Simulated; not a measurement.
## Straining SiO2 (Quartz): density functionals against G0W0

Aim: how the gap of SiO2 (Quartz) follows strain, by a semilocal functional, a hybrid and G0W0.

Main program and level: unnamed code; a semilocal functional, HSE06 and G0W0, plane waves, PAW.

## Step 1: The structure

Symmetry: P3_121, No. 152, trigonal system. Conventional cell: a = 4.916 Å, b = 4.916 Å, c = 5.409 Å, α = 90.00°, β = 90.00°, γ = 120.00°. Nearest to Si lie 4 O at 1.61 Å. Nearest to O lie 2 Si at 1.61 Å. Farther neighbours and most contacts between anions are not listed.

The start is a cell from the Crystallography Open Database.

## Step 2: Unstrained: relaxing the ions

A relaxation at this level of theory: leftover forces would pass straight into the levels.

This step: DFT, PBE, plane waves, PAW; PAW set soft_1.

The input, input.yaml:

```yaml
crystal:
  lattice:
    - [4.9158, 0.0, 0.0]
    - [-2.4579, 4.2572076799, 0.0]
    - [0.0, 0.0, 5.4091]
  atoms:
    - { symbol: Si, position: [0.5303, 0.0, 0.3333333333] }
    - { symbol: Si, position: [0.0, 0.5303, 0.6666666667] }
    - { symbol: Si, position: [0.4697, 0.4697, 0.0] }
    - { symbol: O, position: [0.1462, 0.4142, 0.881] }
    - { symbol: O, position: [0.5858, 0.732, 0.2143333333] }
    - { symbol: O, position: [0.268, 0.8538, 0.5476666667] }
    - { symbol: O, position: [0.4142, 0.1462, 0.119] }
    - { symbol: O, position: [0.732, 0.5858, 0.7856666667] }
    - { symbol: O, position: [0.8538, 0.268, 0.4523333333] }
kpoints:
  mp_grid: { grid: [6, 6, 4] }
hamiltonian:
  xc: pbe
  pseudopotentials: { kind: paw, paw: { folder: soft_1 } }
scf:
  occupations: { method: fermi_dirac, width: 0.02 }
relax:
  f_tol: 0.01
output:
  write_density: true
  write_potential: true
  elf: true
  volumetric_format: npy
```

On the command line:

```
$ dft run input.yaml --threads 4 --pin off --max-ram 138240MiB --backend cuda --events-out ev --progress --plain --runs-dir out --devices 1 --max-vram 26GiB
```

Numbers of over 12 decimals in the logs are rounded to 6 here.

Log:

```text
GPUs: using 1 of 1 available (devices: 1).
Engine: dft, x86_64-unknown-linux-gnu
Pseudopotentials: kind: paw
Pseudopotential: Si, paw, valence charge 4, recommended cutoff 420 eV (normal), soft_1/Si.paw
Pseudopotential: O, paw, valence charge 6, recommended cutoff 420 eV (normal), soft_1/O.paw
Functional definition: PBE
  parameter kappa = 0.804
  parameter beta = 0.066725
  exchange = pbe_x(kappa = kappa, mu = beta*pi^2/3)
  correlation = pbe_c(beta = beta)
device memory: the entry about to start is reckoned to put 1.4 GiB on a device that reports 44.0 GiB free (of which the cap on the GPU budget leaves the run 26.0 GiB)
GPU FFT provider: cuFFT
GPU libraries: cuBLAS 13.8.2, cuFFT 12.4.0, cuSOLVER 12.3.4
Crystal: 9 atoms, lattice volume = 113.199 Å³
Basis set: ecut = 420 eV, 2209 PW (Γ), exchange–correlation on 72×72×80 points (8 copies of the dense FFT grid, shifted against one another)
Bands: 33, of which v1, the nominal top of the filled ones, is band 24 counted from 1 (23 counted from 0)
Symmetry: 6 space group operations
Space group: P3121 (ITA 152), of the structure as read, at distance tolerance 4.8e-5 Å
k-points: 24 of 144 (time reversal used)
Non-local potential: Si, projectors of the file, l = 0: 2, l = 1: 2, l = 2: 1
Non-local potential: O, projectors of the file, l = 0: 2, l = 1: 2, l = 2: 1
PAW form: soft (Blöchl's): semilocal exchange-correlation on the pseudo side does not see the compensation charge
PAW one-centre angular grid: Si, 110 points (default); XC on 64 Gauss nodes
PAW one-centre angular grid: O, 110 points (default); XC on 64 Gauss nodes
Initial density: superposition of atomic densities (chi_scale 0.1, normalization cell, long waves kept (reshape's long-wave potential 0.01 eV rms))
Initial wavefunctions: pseudopotential atomic-orbital guess
GPU buffer pool allocated for 51840 grid points (all kernels)
GPU transforms: local potential and band sums: pruned to the plane-wave sphere, on 36×36×40
Functional: x = pbe(κ = 0.804, μ = 0.219515), c = pbe(β = 0.066725)
SCF iter   1: F=—  HF=-5327.310617 eV  |F-HF|=—  |Δ(HF+E_count)|=         —  Δρ=1.35e-1  dr2=1.84e1  ethr=3.10e-3  ⟨swp⟩=7.1  Hψ=4157  notcnv=0
preconditioner: auto → Resta (q_TF=auto, 2.365 Å⁻¹)  ε∞=2.8  [insulator: Δε(μ)=7.406 eV  Ē_g=18.263 eV  σ=0.020 eV  W_gap=1.00  n_scr=22 (ndim 8)  ℏωp=24.2 eV  f_vac=0.003  D(μ)=0.00/eV (n_scr^D=0)  ε∞_Penn≈2.8]
SCF iter   2: F=—  HF=-5322.191880 eV  |F-HF|=—  |Δ(HF+E_count)|=    5.12e0  Δρ=4.38e-2  dr2=9.44e-1  ethr=3.10e-3  ⟨swp⟩=4.0  Hψ=2107  notcnv=0  defer=72
SCF iter   3: F=—  HF=-5322.137392 eV  |F-HF|=—  |Δ(HF+E_count)|=   5.45e-2  Δρ=2.16e-2  dr2=2.87e-1  ethr=1.97e-3  ⟨swp⟩=2.0  Hψ=864  notcnv=0  defer=72
[...]
relax step   5: F+E_penalty+E_count = -5322.21727373 eV  Δ(F+E_penalty+E_count) = -7.347e-7 eV  max|allowed force component| = 1.650e-2 eV/Å  Δτ_max = 0.0000 Å  (4 SCF iters, accepted)
[...]
relax step   6: F+E_penalty+E_count = -5322.21740924 eV  Δ(F+E_penalty+E_count) = -1.355e-4 eV  max|allowed force component| = 6.684e-3 eV/Å  Δτ_max = 0.0034 Å  (4 SCF iters, accepted)
device memory: the entry about to start is reckoned to put 1.5 GiB on a device that reports 45.5 GiB free (of which the cap on the GPU budget leaves the run 26.0 GiB)
NSCF: frozen V_eff on 24 k-points, pencils in batches of 32, up to order 132
[...]
SCF converged after 4 iterations
Free energy (F): -5322.217409 eV
Harris-Foulkes:  -5322.217409 eV  (|F-HF|=3.15e-8)
Internal energy: -5322.217409 eV  (E = F + TS)
E sigma→0 (E₀):  -5322.217409 eV
Fermi energy:    5.462477 eV
--- Per-component energies (eV) ---
  E_band       = -202.591008
  E_kinetic    = 1165.151128
  E_local      = -2882.522251  (includes V_loc(G=0)·N_el)
  E_nonlocal   = 379.597708
  E_hartree    = 1052.673705
  E_xc         = -602.841623
  E_vxc        = -696.678176  (∫ρ·V_xc dr)
  E_paw        = -2517.898133  (= ΣΔE_a)
  E_vpaw       = -273.496125  (= ΣTr[D̂ρ^β])
  E_aug_tail   = 0.004994  (compensation charges beyond the density's cutoff)
  E_ewald      = -1916.382937
  E_smearing   = -0.000000  (= −TS)
  E_closure    = -0.000000  (closes the sum)
  Σ components = -5322.217409   (vs F -5322.217409, Δ=0.00e0)
--- Forces (eV/Å), atoms counted from 1 ---
  atom   1  Si    -0.00668448     0.00000000     0.00000000
  atom   2  Si     0.00334224    -0.00578893     0.00000000
  atom   3  Si     0.00334224     0.00578893    -0.00000000
  atom   4  O      0.00118123     0.00030230     0.00194734
  atom   5  O     -0.00085241     0.00087183     0.00194734
  atom   6  O     -0.00032882    -0.00117412     0.00194734
  atom   7  O     -0.00032882     0.00117412    -0.00194734
  atom   8  O      0.00118123    -0.00030230    -0.00194734
  atom   9  O     -0.00085241    -0.00087183    -0.00194734
  max |Σ_I F_I| component: 1.92e-17 eV/Å
--- Band table (eV; the first three rows and the last of 24) ---
  k-point 0: bands = [... 20 lower, 1.5000, 1.6977, 2.2447, 2.2447, 8.3671, 11.7287, 11.7287, 12.3109, ... 5 higher]
  k-point 1: bands = [... 20 lower, 1.4168, 1.8660, 2.3324, 2.4070, 8.9749, 11.5703, 11.6501, 11.7821, ... 5 higher]
  k-point 2: bands = [... 20 lower, 1.2861, 2.2297, 2.2297, 2.4508, 10.3385, 10.3385, 11.5944, 12.1278, ... 5 higher]
  k-point 23: bands = [... 20 lower, 1.6106, 1.7933, 1.9749, 1.9749, 11.2347, 12.1212, 12.1212, 12.4807, ... 5 higher]
--- Relaxed structure (6 steps of the walk, 6 accepted, 0 SCFs on fresh bases) ---
  F+E_penalty+E_count = -5322.21740924 eV   max|allowed force component| = 6.684e-3 eV/Å
  atoms:
    - { symbol: Si, position: [0.534261, 0, 0.333333] }
    - { symbol: Si, position: [0.0, 0.534261, 0.666667] }
    - { symbol: Si, position: [0.465739, 0.465739, 0] }
    - { symbol: O, position: [0.135686, 0.410050, 0.887326] }
    - { symbol: O, position: [0.589950, 0.725637, 0.220660] }
    - { symbol: O, position: [0.274363, 0.864314, 0.553993] }
    - { symbol: O, position: [0.410050, 0.135686, 0.112674] }
    - { symbol: O, position: [0.725637, 0.589950, 0.779340] }
    - { symbol: O, position: [0.864314, 0.274363, 0.446007] }
```

Run time: 11 s. Hardware: 1 × NVIDIA H100 80GB HBM3 (shared by 3 runs) with 4 threads of AMD EPYC 7R13 (Zen 3), shared host; peak memory 0.97 GiB.

Relaxation path:

```tsv
step	energy less that of the first step (eV)	largest force component (eV/Å)
1	0.0000	0.3515
2	-0.0183	0.2765
3	-0.0470	0.3592
4	-0.0558	0.0164
5	-0.0558	0.0165
6	-0.0559	0.0067
```

The run keeps the 6 symmetry operations that it works with, so distortions that break them were not tested.

The atoms that moved most (Å):

```tsv
atom	dx	dy	dz	length
O5	0.036	-0.027	0.034	0.057
O8	-0.041	0.018	-0.034	0.057
O4	-0.041	-0.018	0.034	0.057
O7	0.005	-0.045	-0.034	0.057
O6	0.005	0.045	0.034	0.057
O9	0.036	0.027	-0.034	0.057
Si2	-0.010	0.017	0.000	0.019
Si1	0.019	0.000	0.000	0.019
```

Final coordinates:

```cif
data_structure
_symmetry_space_group_name_H-M 'P 1'
_symmetry_Int_Tables_number 1
_cell_length_a 4.9158
_cell_length_b 4.9158
_cell_length_c 5.4091
_cell_angle_alpha 90.000
_cell_angle_beta 90.000
_cell_angle_gamma 120.000
_cell_volume 113.20
loop_
_atom_site_label
_atom_site_type_symbol
_atom_site_fract_x
_atom_site_fract_y
_atom_site_fract_z
_atom_site_occupancy
Si1 Si 0.53426 0.00000 0.33333 1
Si2 Si 0.00000 0.53426 0.66667 1
Si3 Si 0.46574 0.46574 0.00000 1
O4 O 0.13569 0.41005 0.88733 1
O5 O 0.58995 0.72564 0.22066 1
O6 O 0.27436 0.86431 0.55399 1
O7 O 0.41005 0.13569 0.11267 1
O8 O 0.72564 0.58995 0.77934 1
O9 O 0.86431 0.27436 0.44601 1
```

## Step 3: Unstrained: PBE

The input, input.yaml:

```yaml
crystal:
  lattice:
    - [4.9158, 0.0, 0.0]
    - [-2.4579, 4.2572076799, 0.0]
    - [0.0, 0.0, 5.4091]
  atoms:
    - { symbol: Si, position: [0.5342609529, 0.0, 0.3333333333] }
    - { symbol: Si, position: [0.0, 0.5342609529, 0.6666666667] }
    - { symbol: Si, position: [0.4657390471, 0.4657390471, 0.0] }
    - { symbol: O, position: [0.1356863915, 0.4100496288, 0.8873263079] }
    - { symbol: O, position: [0.5899503712, 0.7256367627, 0.2206596412] }
    - { symbol: O, position: [0.2743632373, 0.8643136085, 0.5539929746] }
    - { symbol: O, position: [0.4100496288, 0.1356863915, 0.1126736921] }
    - { symbol: O, position: [0.7256367627, 0.5899503712, 0.7793403588] }
    - { symbol: O, position: [0.8643136085, 0.2743632373, 0.4460070254] }
kpoints:
  mp_grid: { grid: [6, 6, 4] }
  band_path:
    path:
      - [0.0, 0.0, 0.0]
      - [0.5, 0.0, 0.0]
      - [0.33333333, 0.33333333, 0.0]
      - [0.0, 0.0, 0.5]
      - [0.5, 0.0, 0.5]
      - [0.33333333, 0.33333333, 0.5]
      - [0.0, 0.0, 0.05]
    npoints: 1
hamiltonian:
  xc: pbe
  pseudopotentials: { kind: paw, paw: { folder: soft_1 } }
scf:
  occupations: { method: fermi_dirac, width: 0.02 }
  n_extra_bands: 7
output:
  eigenvalues: true
  forces: true
  stress: true
  write_density: true
  write_potential: true
  elf: true
  volumetric_format: npy
```

Log:

```text
[...]
GPUs: using 1 of 1 available (devices: 1).
[...]
GPU FFT provider: cuFFT
GPU libraries: cuBLAS 13.8.2, cuFFT 12.4.0, cuSOLVER 12.3.4
Crystal: 9 atoms, lattice volume = 113.199 Å³
Basis set: ecut = 420 eV, 2209 PW (Γ), exchange–correlation on 72×72×80 points (8 copies of the dense FFT grid, shifted against one another)
Bands: 31, of which v1, the nominal top of the filled ones, is band 24 counted from 1 (23 counted from 0)
Symmetry: 6 space group operations
[...]
k-points: 24 of 144 (time reversal used)
[...]
GPU buffer pool allocated for 51840 grid points (all kernels)
[...]
SCF iter   1: F=—  HF=-5327.027527 eV  |F-HF|=—  |Δ(HF+E_count)|=         —  Δρ=1.31e-1  dr2=1.75e1  ethr=3.10e-3  ⟨swp⟩=7.0  Hψ=3875  notcnv=0
[...]
SCF iter   8: F=-5322.217409 eV  HF=-5322.217409 eV  |F-HF|=1.85e-9  |Δ(HF+E_count)|=   2.46e-7  Δρ=4.71e-6  dr2=2.08e-8  ethr=2.08e-10  ⟨swp⟩=18.8  Hψ=7350  notcnv=0
SCF 1 converged in 8 iterations: F = -5322.217409 eV  dr2 = 2.08e-8
[...]
NSCF: frozen V_eff on 7 k-points
SCF converged after 8 iterations
Free energy (F): -5322.217409 eV
[...]
Internal energy: -5322.217409 eV  (E = F + TS)
E sigma→0 (E₀):  -5322.217409 eV
Fermi energy:    5.462395 eV
[...]
--- Forces (eV/Å), atoms counted from 1 ---
  atom   1  Si    -0.00661320     0.00000000     0.00000000
  atom   2  Si     0.00330660    -0.00572720    -0.00000000
  atom   3  Si     0.00330660     0.00572720     0.00000000
  atom   4  O      0.00122658     0.00026591     0.00192753
  atom   5  O     -0.00084358     0.00092930     0.00192753
  atom   6  O     -0.00038301    -0.00119521     0.00192753
  atom   7  O     -0.00038301     0.00119521    -0.00192753
  atom   8  O      0.00122658    -0.00026591    -0.00192753
  atom   9  O     -0.00084358    -0.00092930    -0.00192753
  max |Σ_I F_I| component: 2.82e-17 eV/Å
--- Stress (GPa, compression-positive) ---
        2.204163      -0.000000       0.000000
       -0.000000       2.204163       0.000000
        0.000000       0.000000       2.433780
  P = ⅓ Tr σ = 2.2807 GPa (22.807 kbar)
--- Band table (eV; the first three rows and the last of 24) ---
  k-point 0: bands = [... 20 lower, 1.4999, 1.6977, 2.2446, 2.2446, 8.3671, 11.7287, 11.7287, 12.3109, ... 3 higher]
  k-point 1: bands = [... 20 lower, 1.4167, 1.8660, 2.3323, 2.4069, 8.9749, 11.5704, 11.6500, 11.7820, ... 3 higher]
  k-point 2: bands = [... 20 lower, 1.2861, 2.2296, 2.2296, 2.4507, 10.3384, 10.3384, 11.5943, 12.1279, ... 3 higher]
  k-point 23: bands = [... 20 lower, 1.6105, 1.7932, 1.9748, 1.9748, 11.2347, 12.1212, 12.1212, 12.4807, ... 3 higher]
```

Run time: 9.6 s. Hardware: 1 × NVIDIA H100 80GB HBM3 (shared by 3 runs) with 4 threads; peak memory 0.92 GiB; 4 s of CPU time.

Reading the cycles: dr2 is the Hartree energy of the density residual (eV), the measure of convergence; HF is the Harris–Foulkes estimate of the energy, which meets the free energy F at convergence.

This step gave:

```yaml
pressure: 2.281 GPa
gap: 5.846 eV
valence_top_at: K
conduction_bottom_at: Γ
least_direct_gap: 6.113 eV
```

The gap is indirect, with the least direct gap 0.27 eV higher.

## Step 4: Unstrained: G0W0

G0W0 replaces the xc potential by the self-energy, built once from these orbitals. Only a window of levels is corrected, while the sums run over the empty bands that the input names. This step takes PAW set soft_1 files.

This step: G0W0 on PBE, plane waves, PAW; PAW set soft_1.

input.yaml, the sections that differ from step 3:

```yaml
kpoints:
  mp_grid: { grid: [6, 6, 2] }
scf:
  occupations: { method: fixed }
gw:
  n_empty_bands: 425
  ecut_chi: 140
  qp_bands: [v3, c3]
  qp_kpoints: band_edges
  screening: { model: contour_deformation }
# crystal, hamiltonian: as in step 3
# output: removed
```

Log:

```text
GPUs: using 1 of 1 available (devices: 1).
[...]
GPU FFT provider: cuFFT
GPU libraries: cuBLAS 13.8.2, cuFFT 12.4.0, cuSOLVER 12.3.4
Crystal: 9 atoms, lattice volume = 113.199 Å³
Basis set: ecut = 420 eV, 2209 PW (Γ)
Bands: 33, of which v1, the nominal top of the filled ones, is band 24 counted from 1 (23 counted from 0)
Symmetry: 6 space group operations
[...]
k-points: 14 of 72 (time reversal used)
[...]
GPU buffer pool allocated for 51840 grid points (all kernels)
[...]
SCF iter   1: F=—  HF=-5327.026867 eV  |F-HF|=—  |Δ(HF+E_count)|=         —  Δρ=1.32e-1  dr2=1.76e1  ethr=3.10e-3  ⟨swp⟩=4.9  Hψ=1955  notcnv=0  defer=85
[...]
SCF iter   8: F=-5322.217627 eV  HF=-5322.217627 eV  |F-HF|=9.31e-9  |Δ(HF+E_count)|=   4.34e-7  Δρ=2.14e-6  dr2=5.48e-9  ethr=2.08e-10  ⟨swp⟩=13.5  Hψ=2448  notcnv=0
SCF 1 converged in 8 iterations: F = -5322.217627 eV  dr2 = 5.48e-9
[...]
G₀W₀ screening: q 1/14
[... further progress lines ...]
SCF converged after 8 iterations
Free energy (F): -5322.217627 eV
[...]
Internal energy: -5322.217627 eV  (E = F + TS)
E sigma→0 (E₀):  -5322.217627 eV
Fermi energy:    2.520714 eV
[...]
--- Band table (eV; the first three rows and the last of 14) ---
  k-point 0: bands = [... 20 lower, 1.4999, 1.6977, 2.2446, 2.2446, 8.3672, 11.7288, 11.7288, 12.3109, ... 5 higher]
  k-point 1: bands = [... 20 lower, 1.2861, 2.2297, 2.2297, 2.4507, 10.3385, 10.3385, 11.5945, 12.1279, ... 5 higher]
  k-point 2: bands = [... 20 lower, 1.5208, 1.6596, 2.2811, 2.3178, 8.7999, 11.7230, 11.7797, 12.2598, ... 5 higher]
  k-point 13: bands = [... 20 lower, 1.6105, 1.7933, 1.9748, 1.9748, 11.2347, 12.1213, 12.1213, 12.4808, ... 5 higher]
--- G₀W₀: contour deformation, 6 samples at zero and on the imaginary axis and 1 off it, 72 q-points, 425 empty bands' worth ---
  eigenvalues of the whole cell's RPA ε∞ on this k-mesh (on a slab, of 1 + 4πα/V) = 2.3826, 2.3826, 2.4166; static W/v taken at q = 0 is 0.413833
  bands read: the sum over 449 bands ends inside a degenerate multiplet in 3 slots, whose members it reads at an even weight; the widest, k=1: bands 449 to 450 (counted from 1) at 1/2 each
  gw.qp_kpoints: band_edges: 14 of 14 stored k-points solved, in 1 pass; an edge of the gap read off the rows below is read off those points alone
    ik  band        ε_KS         Σx   Σc(E_QP)       V_xc       Z   E_QP_lin       E_QP  E_QP is
     0    22      1.6977   -26.2647     4.2655   -20.1470  0.8022    -0.1848    -0.1543  root
     0    23      2.2446   -26.2910     4.1787   -20.3247  0.8041     0.4300     0.4571  root
     0    24      2.2446   -26.2910     4.1787   -20.3247  0.8041     0.4300     0.4571  root
     0    25      8.3672    -8.2884    -3.4829   -12.9607  0.8628     9.5635     9.5565  root
     0    26     11.7288    -6.7414    -3.9789   -12.1322  0.8559    13.1529    13.1407  root
     0    27     11.7288    -6.7414    -3.9789   -12.1322  0.8559    13.1529    13.1407  root
     1    22      2.2297   -26.6736     4.2302   -20.6686  0.8035     0.4284     0.4550  root
     1    23      2.2297   -26.6736     4.2302   -20.6686  0.8035     0.4284     0.4550  root
[...]
13    24      1.9748   -26.1247     4.2061   -20.0934  0.8033     0.1207     0.1497  root
    13    25     11.2347   -10.9074    -4.3272   -17.1877  0.8415    13.2129    13.1878  root
    13    26     12.1213    -7.8839    -3.9851   -13.4021  0.8506    13.6695    13.6544  root
    13    27     12.1213    -7.8839    -3.9851   -13.4021  0.8506    13.6695    13.6544  root
```

The job ended after 33 s (1 × NVIDIA H100 80GB HBM3 (shared by 3 runs) with 4 threads; peak memory 1.7 GiB; 41 s of CPU time).

This step gave:

| Property | Result |
| --- | --- |
| bands summed | 449 |
| RPA ε∞ on this mesh (eigenvalues) | 2.383, 2.383, 2.417 |
| plane waves in the screening matrix | 419 |
| q-points in the mesh | 72 |
| G0W0 gap on the mesh | 8.770 eV |
| k of the valence top | 0.3333, 0.3333, 0 |
| k of the conduction bottom | 0, 0, 0 |
| starting gap on the mesh | 5.846 eV |
| Z at the valence top | 0.8044 |
| Z at the conduction bottom | 0.8628 |
| least direct G0W0 gap on the computed points | 9.099 eV |

The gap on the mesh goes from 5.85 eV to 8.77 eV, a correction of +2.92 eV. Between the two edge states, bare exchange in place of the xc potential would open the gap by 10.59 eV, and correlation takes back 7.67 eV.

[end of part 1 of 4]

[Paths, hosts, dates, memory and timing lines, banners, echoed tables and standing remarks are left out of the program output.]

[Logs are printed without paths, hosts, clocks, repeated set-up lines and the standing remarks that a program may print on its own settings, such as how far it seeks lower states.]

[Runs of the session that timed out or met a known fault of the program may be left out.]

[Cells called generated may have been cut or substituted from an entry of the Crystallography Open Database or the Materials Project.]

[Hosts, paths, dates, database ids (printed as entryN), source tags and the programs' standing remarks are cut or masked in the printed files.]
